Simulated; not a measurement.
# RbNO3 (R32): following an unstable mode, part 2 of 2

Wanted: the energy along a soft mode of RbNO3 (R32) and the structure at the end.

DFT PBEsol, scalar-relativistic, plane waves, norm-conserving pseudopotentials.

So far. Step 4 (The mode frozen in, largest atomic shift 0.08 Å): The run ends at a pressure of -0.30 GPa, with forces up to 0.14 eV/Å.

## 5. Energy along the mode, all amplitudes (two of the runs are shown above)

An imaginary frequency means negative curvature, so the energy should fall and then rise again as anharmonic terms take over.

This step gave:

* depth at the lowest point sampled: 0.24 meV/atom
* largest atomic shift at that point: 0.08 Å

The energy from the parent by largest atomic shift:

```
largest atomic shift (Å)  energy from the parent (meV/atom)
                   0.000                                  0
                   0.040                             -0.076
                   0.080                              -0.24
                   0.140                              -0.19
                   0.220                               2.34
                   0.320                               15.2
```

Displacement at unit largest shift by atom:

```
atom  x (Å)  y (Å)  z (Å)  size
 Rb1   0.00   0.00   0.30  0.30
  N2   0.00   0.00  -0.40  0.40
  O3   0.79   0.45  -0.42  1.00
  O4  -0.79   0.45  -0.42  1.00
  O5   0.00  -0.91  -0.42  1.00
```

The lowest of the steps tried is at 0.08 Å, 0.24 meV/atom below the parent; the bottom of the well need not coincide with a step.

## 6. Relaxation from the frozen mode

Starting from the lowest point found, all atoms and the cell are let go, so that strain and other modes of the same symmetry can join in.

input.yaml

```yaml
crystal:
  lattice:
    - [2.8667356142, 1.6551105786, 3.4657969903]
    - [-2.8667356142, 1.6551105786, 3.4657969903]
    - [0.0, -3.3102211572, 3.4657969902]
  atoms:
    - { symbol: Rb, position: [0.5023037149, 0.5023037149, 0.5023037149] }
    - { symbol: "N", position: [-0.003051244, -0.003051244, -0.003051244] }
    - { symbol: O, position: [1.011429151, 0.7700725202, 0.2088630596] }
    - { symbol: O, position: [0.2088630596, 0.011429151, 0.7700725202] }
    - { symbol: O, position: [0.7700725202, 0.2088630596, 0.011429151] }
kpoints:
  mp_grid: { grid: [6, 6, 6] }
hamiltonian:
  xc: pbesol
  pseudopotentials: { kind: nc }
scf:
  occupations: { method: fixed }
output:
  forces: true
  stress: true
  eigenvalues: true
relax:
  adjacent_minimum: "off"
  f_tol: 0.002
  max_steps: 120
  cell: { stress_tol: 0.03 }
```

Started as:

```
dft run input.yaml --threads 4 --pin off --max-ram 7168MiB --backend cpu --events-out ev --progress --plain --runs-dir out
```

Numbers of over 12 decimals in the logs are rounded to 6 here.

Output:

```text
[...]
Crystal: 5 atoms, lattice volume = 98.666 Å³
Basis set: ecut = 1142.878222 eV, 8671 PW (Γ), exchange–correlation on 108×108×108 points (8 copies of the dense FFT grid, shifted against one another)
Bands: 21, of which v1, the nominal top of the filled ones, is band 16 counted from 1 (15 counted from 0)
Symmetry: 3 space group operations
[...]
k-points: 40 of 216 (time reversal used)
[...]
SCF iter   1: F=—  HF=-2365.847866 eV  |F-HF|=—  |Δ(HF+E_count)|=         —  Δρ=9.70e-2  dr2=1.23e1  ethr=3.10e-3  ⟨swp⟩=5.7  Hψ=4128  notcnv=0  defer=109
[...]
SCF iter   9: F=-2361.469947 eV  HF=-2361.469947 eV  |F-HF|=1.95e-8  |Δ(HF+E_count)|=   9.00e-7  Δρ=3.87e-6  dr2=9.80e-9  ethr=3.13e-10  ⟨swp⟩=17.6  Hψ=7762  notcnv=0
SCF 1 converged in 9 iterations: F = -2361.469947 eV  dr2 = 9.80e-9
relax step   1: F+E_penalty+E_count = -2361.46994729 eV  Δ(F+E_penalty+E_count) = +0.000e0 eV  max|allowed force component| = 1.364e-1 eV/Å  Δτ_max = 0.0000 Å  P = -0.295 GPa  Ω = 98.666 Å³  (9 SCF iters, dr2 threshold 1.00e-7 eV, accepted)
Crystal: 5 atoms, lattice volume = 98.514 Å³
Basis set: ecut = 1142.878222 eV, 8647 PW (Γ), exchange–correlation on 108×108×108 points (8 copies of the dense FFT grid, shifted against one another)
[...]
iter 1 solved again at ethr=7.23e-6 eV; its pass at ethr=3.10e-3 eV (dr2=2.31e-3 eV) is discarded
[...]
SCF iter   6: F=-2361.470977 eV  HF=-2361.470977 eV  |F-HF|=1.03e-9  |Δ(HF+E_count)|=   2.01e-7  Δρ=1.06e-5  dr2=1.77e-7  ethr=1.56e-9  ⟨swp⟩=13.3  Hψ=6572  notcnv=0
SCF 2 converged in 6 iterations: F = -2361.470977 eV  dr2 = 1.77e-7
relax step   2: F+E_penalty+E_count = -2361.47097691 eV  Δ(F+E_penalty+E_count) = -1.030e-3 eV  max|allowed force component| = 5.187e-2 eV/Å  Δτ_max = 0.0187 Å  P = -0.116 GPa  Ω = 98.514 Å³  energy of the carried Pulay correction = +2.534e-5 eV  (6 SCF iters, dr2 threshold 5.00e-7 eV, accepted)
Crystal: 5 atoms, lattice volume = 97.959 Å³
Basis set: ecut = 1142.878222 eV, 8605 PW (Γ), exchange–correlation on 108×108×108 points (8 copies of the dense FFT grid, shifted against one another)
[...]
SCF iter   7: F=-2361.473844 eV  HF=-2361.473844 eV  |F-HF|=2.43e-8  |Δ(HF+E_count)|=   1.87e-6  Δρ=1.06e-5  dr2=9.28e-8  ethr=5.26e-10  ⟨swp⟩=15.5  Hψ=8019  notcnv=0
SCF 3 converged in 7 iterations: F = -2361.473844 eV  dr2 = 9.28e-8
relax step   3: F+E_penalty+E_count = -2361.47384388 eV  Δ(F+E_penalty+E_count) = -2.867e-3 eV  max|allowed force component| = 2.853e-1 eV/Å  Δτ_max = 0.0665 Å  P = +0.118 GPa  Ω = 97.959 Å³  energy of the carried Pulay correction = +1.177e-4 eV  (7 SCF iters, dr2 threshold 1.68e-7 eV, accepted)
[... from here on, the SCF cycles and remarks between the steps are left out ...]
relax step   4: F+E_penalty+E_count = -2361.48180380 eV  Δ(F+E_penalty+E_count) = -7.960e-3 eV  max|allowed force component| = 7.880e-1 eV/Å  Δτ_max = 0.1950 Å  P = -1.865 GPa  Ω = 96.392 Å³  energy of the carried Pulay correction = +3.817e-4 eV  (8 SCF iters, dr2 threshold 5.00e-7 eV, accepted)
relax step   5: F+E_penalty+E_count = -2361.50487259 eV  Δ(F+E_penalty+E_count) = -2.307e-2 eV  max|allowed force component| = 5.138e-1 eV/Å  Δτ_max = 0.0449 Å  P = -1.291 GPa  Ω = 95.261 Å³  energy of the carried Pulay correction = +5.749e-4 eV  (6 SCF iters, dr2 threshold 5.00e-7 eV, accepted)
relax step   6: F+E_penalty+E_count = -2361.55183700 eV  Δ(F+E_penalty+E_count) = -4.696e-2 eV  max|allowed force component| = 8.270e-2 eV/Å  Δτ_max = 0.1711 Å  P = -0.164 GPa  Ω = 91.515 Å³  energy of the carried Pulay correction = +1.231e-3 eV  (8 SCF iters, dr2 threshold 5.00e-7 eV, accepted)
relax step   7: F+E_penalty+E_count = -2361.55473787 eV  Δ(F+E_penalty+E_count) = -2.901e-3 eV  max|allowed force component| = 6.851e-2 eV/Å  Δτ_max = 0.0155 Å  P = -0.081 GPa  Ω = 91.065 Å³  energy of the carried Pulay correction = +1.312e-3 eV  (6 SCF iters, dr2 threshold 4.27e-7 eV, accepted)
relax step   8: F+E_penalty+E_count = -2361.55662204 eV  Δ(F+E_penalty+E_count) = -1.884e-3 eV  max|allowed force component| = 7.382e-2 eV/Å  Δτ_max = 0.0118 Å  P = +0.008 GPa  Ω = 90.750 Å³  energy of the carried Pulay correction = +1.368e-3 eV  (5 SCF iters, dr2 threshold 2.93e-7 eV, accepted)
relax step   9: F+E_penalty+E_count = -2361.37931575 eV  Δ(F+E_penalty+E_count) = +1.773e-1 eV  max|allowed force component| = 2.488e0 eV/Å  Δτ_max = 0.1943 Å  P = -5.539 GPa  Ω = 88.389 Å³  energy of the carried Pulay correction = +1.799e-3 eV  (7 SCF iters, dr2 threshold 3.41e-7 eV, rejected (line search))
relax step  10: F+E_penalty+E_count = -2361.56580222 eV  Δ(F+E_penalty+E_count) = -9.180e-3 eV  max|allowed force component| = 5.473e-2 eV/Å  Δτ_max = 0.0817 Å  P = -0.026 GPa  Ω = 88.931 Å³  energy of the carried Pulay correction = +1.699e-3 eV  (10 SCF iters, accepted)
relax step  11: F+E_penalty+E_count = -2361.56615200 eV  Δ(F+E_penalty+E_count) = -3.498e-4 eV  max|allowed force component| = 2.102e-2 eV/Å  Δτ_max = 0.0052 Å  P = +0.004 GPa  Ω = 88.565 Å³  energy of the carried Pulay correction = +1.767e-3 eV  (5 SCF iters, dr2 threshold 1.87e-7 eV, accepted)
relax step  12: F+E_penalty+E_count = -2361.56623943 eV  Δ(F+E_penalty+E_count) = -8.744e-5 eV  max|allowed force component| = 1.025e-2 eV/Å  Δτ_max = 0.0040 Å  P = -0.024 GPa  Ω = 88.388 Å³  energy of the carried Pulay correction = +1.799e-3 eV  (6 SCF iters, dr2 threshold 2.76e-8 eV, accepted)
relax step  13: F+E_penalty+E_count = -2361.56625054 eV  Δ(F+E_penalty+E_count) = -1.111e-5 eV  max|allowed force component| = 9.804e-4 eV/Å  Δτ_max = 0.0008 Å  P = +0.002 GPa  Ω = 88.354 Å³  energy of the carried Pulay correction = +1.806e-3 eV  (5 SCF iters, dr2 threshold 6.57e-9 eV, accepted)
[...]
SCF iter   6: F=-2361.565506 eV  HF=-2361.565506 eV  |F-HF|=3.18e-12  |Δ(HF+E_count)|=  5.91e-11  Δρ=1.12e-7  dr2=8.25e-12  ethr=1.00e-12  ⟨swp⟩=16.6  Hψ=7256  notcnv=0
SCF 14 converged in 6 iterations: F = -2361.565506 eV  dr2 = 8.25e-12
relax step  14: F+E_penalty+E_count = -2361.56550632 eV  Δ(F+E_penalty+E_count) = +7.442e-4 eV  max|allowed force component| = 1.007e-3 eV/Å  Δτ_max = 0.0000 Å  P = -0.021 GPa  Ω = 88.354 Å³  stress off target by 2.73e-2 GPa  SCF on the basis re-selected at this cell (its energy is not comparable with the rows above)  (6 SCF iters)
basis re-selected at this cell: Δ(F+E_penalty+E_count) = +7.442e-4 eV, ΔP = -0.024 GPa vs the last step (what re-selecting the basis moved, of the pressure what is left beyond the Pulay correction that the steps carried, after the strain that the cell walked since its last selection, with what the two solves' SCF thresholds leave and, on support functions, any second-order correction that the steps lacked; it is no m [...]
SCF converged after 6 iterations
Free energy (F): -2361.565506 eV
[...]
Internal energy: -2361.565506 eV  (E = F + TS)
E sigma→0 (E₀):  -2361.565506 eV
Fermi energy:    1.994100 eV
[...]
--- Forces (eV/Å), atoms counted from 1 ---
  atom   1  Rb     0.00000000    -0.00000000     0.00019269
  atom   2  N     -0.00000000     0.00000000    -0.00066685
  atom   3  O      0.00097793    -0.00031972     0.00015845
  atom   4  O     -0.00021208     0.00100678     0.00015845
  atom   5  O     -0.00076586    -0.00068705     0.00015845
  max |Σ_I F_I| component: 1.19e-6 eV/Å
--- Stress (GPa, compression-positive) ---
       -0.018071      -0.000000       0.000000
        0.000000      -0.018071       0.000000
        0.000000       0.000000      -0.027261
  P = ⅓ Tr σ = -0.0211 GPa (-0.211 kbar)
--- Band table (eV; the first three rows and the last of 40) ---
  k-point 0: bands = [... 12 lower, 0.0399, 0.1151, 0.1151, 1.9097, 5.5911, 6.8957, 9.9904, 9.9904, ... 1 higher]
  k-point 1: bands = [... 12 lower, -0.0270, 0.1271, 0.1663, 1.8523, 5.5604, 7.2740, 9.9953, 10.1651, ... 1 higher]
  k-point 2: bands = [... 12 lower, -0.1024, 0.2099, 0.2353, 1.7391, 5.5326, 8.1312, 9.7932, 10.5470, ... 1 higher]
  k-point 39: bands = [... 12 lower, -0.0409, 0.4073, 0.4073, 1.9941, 5.0909, 9.1855, 10.5368, 11.3123, ... 1 higher]
--- Relaxed structure (13 steps of the walk, 12 accepted, 1 SCFs on fresh bases) ---
  F+E_penalty+E_count = -2361.56550632 eV   max|allowed force component| = 1.007e-3 eV/Å   (the final SCF, on the basis selected at the relaxed cell)
  cell:  # Å, volume = 88.3536 Å³
    - [2.810093, 1.622408, 3.229924]
    - [-2.810093, 1.622408, 3.229924]
    - [2.0220688980182678e-19, -3.244816, 3.229924]
  atoms:
    - { symbol: Rb, position: [0.542624, 0.542624, 0.542624] }
    - { symbol: N, position: [-0.012455, -0.012455, -0.012455] }
    - { symbol: O, position: [1.115723, 0.727879, 0.115846] }
    - { symbol: O, position: [0.115846, 0.115723, 0.727879] }
    - { symbol: O, position: [0.727879, 0.115846, 0.115723] }
```

Run time: 4.9 min. Hardware: 4 threads of Arm Neoverse N1, shared host; peak memory 0.75 GiB.

Relaxation path:

```
step  energy less that of the first step (eV)  largest force component (eV/Å)  pressure (GPa)  volume (Å³)
   1                                   0.0000                          0.1364           -0.30        98.67
   2                                  -0.0010                          0.0519           -0.12        98.51
   3                                  -0.0039                          0.2853            0.12        97.96
   4                                  -0.0119                          0.7880           -1.87        96.39
   5                                  -0.0349                          0.5138           -1.29        95.26
   6                                  -0.0819                          0.0827           -0.16        91.52
   7                                  -0.0848                          0.0685           -0.08        91.07
   8                                  -0.0867                          0.0738            0.01        90.75
   9                                   0.0906                          2.4877           -5.54        88.39
  10                                  -0.0959                          0.0547           -0.03        88.93
  11                                  -0.0962                          0.0210            0.00        88.56
  12                                  -0.0963                          0.0103           -0.02        88.39
  13                                  -0.0963                          0.0010            0.00        88.35
 14*                                  -0.0956                          0.0010           -0.02        88.35
```

Relaxation steps marked * repeat the geometry before them on a plane-wave basis chosen anew for their cell, so energy and pressure can jump there. Relaxation step 9 was tried and not accepted.

The run keeps the 3 symmetry operations that it works with, so distortions that break them were not tested.

```
     cell as run  before  after   change
           a (Å)   4.793  4.578   -4.5 %
           b (Å)   4.793  4.578   -4.5 %
           c (Å)   4.793  4.578   -4.5 %
           α (°)   73.48  75.73   +3.1 %
           β (°)   73.48  75.73   +3.1 %
           γ (°)   73.48  75.73   +3.1 %
volume (Å³/atom)   19.73  17.67  -10.5 %
```

The atoms that moved most (Å, as changes of fractional coordinates times the final cell):

```
atom      dx      dy      dz  length
  O4  -0.554   0.155  -0.100   0.584
  O5   0.143  -0.558  -0.100   0.584
  O3   0.412   0.403  -0.100   0.584
 Rb1   0.000   0.000   0.391   0.391
  N2   0.000   0.000  -0.091   0.091
```

The relaxed structure:

```xyz
5
Lattice="2.8101 1.6224 3.2299 -2.8101 1.6224 3.2299 0.0000 -3.2448 3.2299" Properties=species:S:1:pos:R:3 pbc="T T T"
Rb    0.0000    0.0000    5.2579
N     0.0000    0.0000   -0.1207
O     1.0899    2.6152    6.3289
O     0.0003   -1.9861    3.0989
O     1.7199    0.9934    3.0989
```

Numbers from this step:

```yaml
pressure: -0.02113 GPa
gap_on_the_k_mesh: 3.097 eV
volume_per_atom: 17.67 Å³
```

The distorted start has space group R3; the relaxation ends in R3m.

## 7. The new phase in its own primitive cell

The relaxed structure is symmetrised, reduced to its primitive cell and relaxed tightly, as its phonons need.

input.yaml, the sections that differ from step 6:

```yaml
crystal:
  lattice:
    - [2.8100932358, 1.6224080861, 3.2299244131]
    - [-2.8100932358, 1.6224080861, 3.2299244131]
    - [0.0, -3.2448161723, 3.2299244131]
  atoms:
    - { symbol: Rb, position: [0.5426243687, 0.5426243687, 0.5426243687] }
    - { symbol: "N", position: [0.9875452086, 0.9875452086, 0.9875452086] }
    - { symbol: O, position: [0.1157843593, 0.7278789058, 0.1157843593] }
    - { symbol: O, position: [0.1157843593, 0.1157843593, 0.7278789058] }
    - { symbol: O, position: [0.7278789058, 0.1157843593, 0.1157843593] }
relax:
  adjacent_minimum: "off"
  f_tol: 0.001
  max_steps: 60
  cell: { stress_tol: 0.01 }
# kpoints, hamiltonian, scf, output: as in step 6
```

Output:

```text
[...]
Crystal: 5 atoms, lattice volume = 88.354 Å³
Basis set: ecut = 1142.878222 eV, 7727 PW (Γ), exchange–correlation on 108×108×108 points (8 copies of the dense FFT grid, shifted against one another)
Bands: 21, of which v1, the nominal top of the filled ones, is band 16 counted from 1 (15 counted from 0)
Symmetry: 6 space group operations
[...]
cell:  # Å, volume = 88.1715 Å³
    - [2.810061, 1.622389, 3.223340]
    - [-2.810061, 1.622389, 3.223340]
    - [0, -3.244779, 3.223340]
  atoms:
    - { symbol: Rb, position: [0.542820, 0.542820, 0.542820] }
    - { symbol: N, position: [0.987498, 0.987498, 0.987498] }
    - { symbol: O, position: [0.115736, 0.727828, 0.115736] }
    - { symbol: O, position: [0.115736, 0.115736, 0.727828] }
    - { symbol: O, position: [0.727828, 0.115736, 0.115736] }
[key lines of the parts left out:]
SCF converged after 5 iterations
Free energy (F): -2361.565526 eV
Fermi energy:    2.008312 eV
P = ⅓ Tr σ = -0.0011 GPa (-0.011 kbar)
```

Elapsed: 1.8 min, on 4 threads; peak memory 0.66 GiB.

Step by step:

```
step  energy less that of the first step (eV)  largest force component (eV/Å)  pressure (GPa)  volume (Å³)
   1                                   0.0000                          0.0010           -0.02        88.35
   2                                   0.0000                          0.0051            0.00        88.24
   3                                   0.0000                          0.0442            0.01        88.13
   4                                   0.0000                          0.0018            0.00        88.22
   5                                  -0.0001                          0.0030            0.00        88.17
   6                                  -0.0001                          0.0015            0.00        88.17
   7                                   0.0000                          0.0067           -0.02        88.18
   8                                  -0.0001                          0.0001            0.00        88.17
  9*                                   0.0000                          0.0001            0.00        88.17
```

Relaxation steps marked * repeat the geometry before them on a plane-wave basis chosen anew for their cell, so energy and pressure can jump there. Relaxation steps 3, 7 were tried and not accepted.

The run keeps the 6 symmetry operations that it works with, so distortions that break them were not tested.

```
conventional cell, symmetrised  before  after  change
                         a (Å)   5.620  5.620  -0.0 %
                         b (Å)   5.620  5.620  -0.0 %
                         c (Å)   9.690  9.670  -0.2 %
              volume (Å³/atom)   17.67  17.63  -0.2 %
```

Final coordinates:

```xyz
5
Lattice="2.8101 1.6224 3.2233 -2.8101 1.6224 3.2233 0.0000 -3.2448 3.2233" Properties=species:S:1:pos:R:3 pbc="T T T"
Rb    0.0000    0.0000    5.2491
N     0.0000    0.0000    9.5491
O    -1.7200    0.9931    3.0921
O     0.0000   -1.9861    3.0921
O     1.7200    0.9931    3.0921
```

Numbers from this step:

| Property | Result |
| --- | --- |
| pressure | -0.001102 GPa |
| gap on the k-mesh | 3.098 eV |
| volume per atom | 17.63 Å³ |
| direct gap on mesh | 3.098 eV |

The largest force component left is 0.15 meV/Å and the pressure is -0.001 GPa, within the tolerances set. The cell now holds 17.63 Å³/atom.

## 8. The phases reached

The phases reached along the modes that were followed are set side by side.

Energies are those of the first relaxation, on the mesh of the frozen mode; space group, volume and gap are those of the last relaxation. Phases, by row:

```
         mode frozen in  space group  energy from parent (meV/atom)  volume (Å³/atom)  gap on mesh (eV)  lowest zone-centre optical mode (cm⁻¹)  largest shift (Å)
                 parent          R32                              0             19.73             3.053                                       –                  –
q = (0, 0, 0), 49i cm⁻¹          R3m                         -19.35             17.63             3.098                                       –              0.655
```

## 9. Summary of results

```
unstable mode of the parent                                                      : q = (0, 0, 0), 49i cm⁻¹
depth at the lowest point sampled                                                : 0.24 meV/atom
largest atomic shift at that point                                               : 0.08 Å
space group reached (within 0.01 Å)                                              : R3m
energy gained over the parent (first relaxation, on the mesh of the frozen mode) : 19.4 meV/atom
volume per atom, phase reached                                                   : 17.6 Å³
gap on the k-mesh, phase reached                                                 : 3.10 eV
```

In words: Along this mode the structure falls into R3m, 19.4 meV/atom below the parent. At the parent's cell the well is 0.24 meV/atom deep on the steps tried, with its lowest point at a shift of 0.08 Å. Relaxing atoms and cell changes the gain by +19.11 meV/atom against the lowest step (energies at zero smearing). Most of the total comes from this relaxation. The modes of the phase reached were not computed on this path. How so shallow a well moves with the k mesh was not tested. Each path keeps the symmetry of its pattern, so a lower phase may lie along a pattern not tried.

[Logs are printed without paths, hosts, clocks, repeated set-up lines and the standing remarks that a program may print on its own settings, such as how far it seeks lower states.]

[Hosts, paths, dates, database ids (printed as entryN), source tags and the programs' standing remarks are cut or masked in the printed files.]
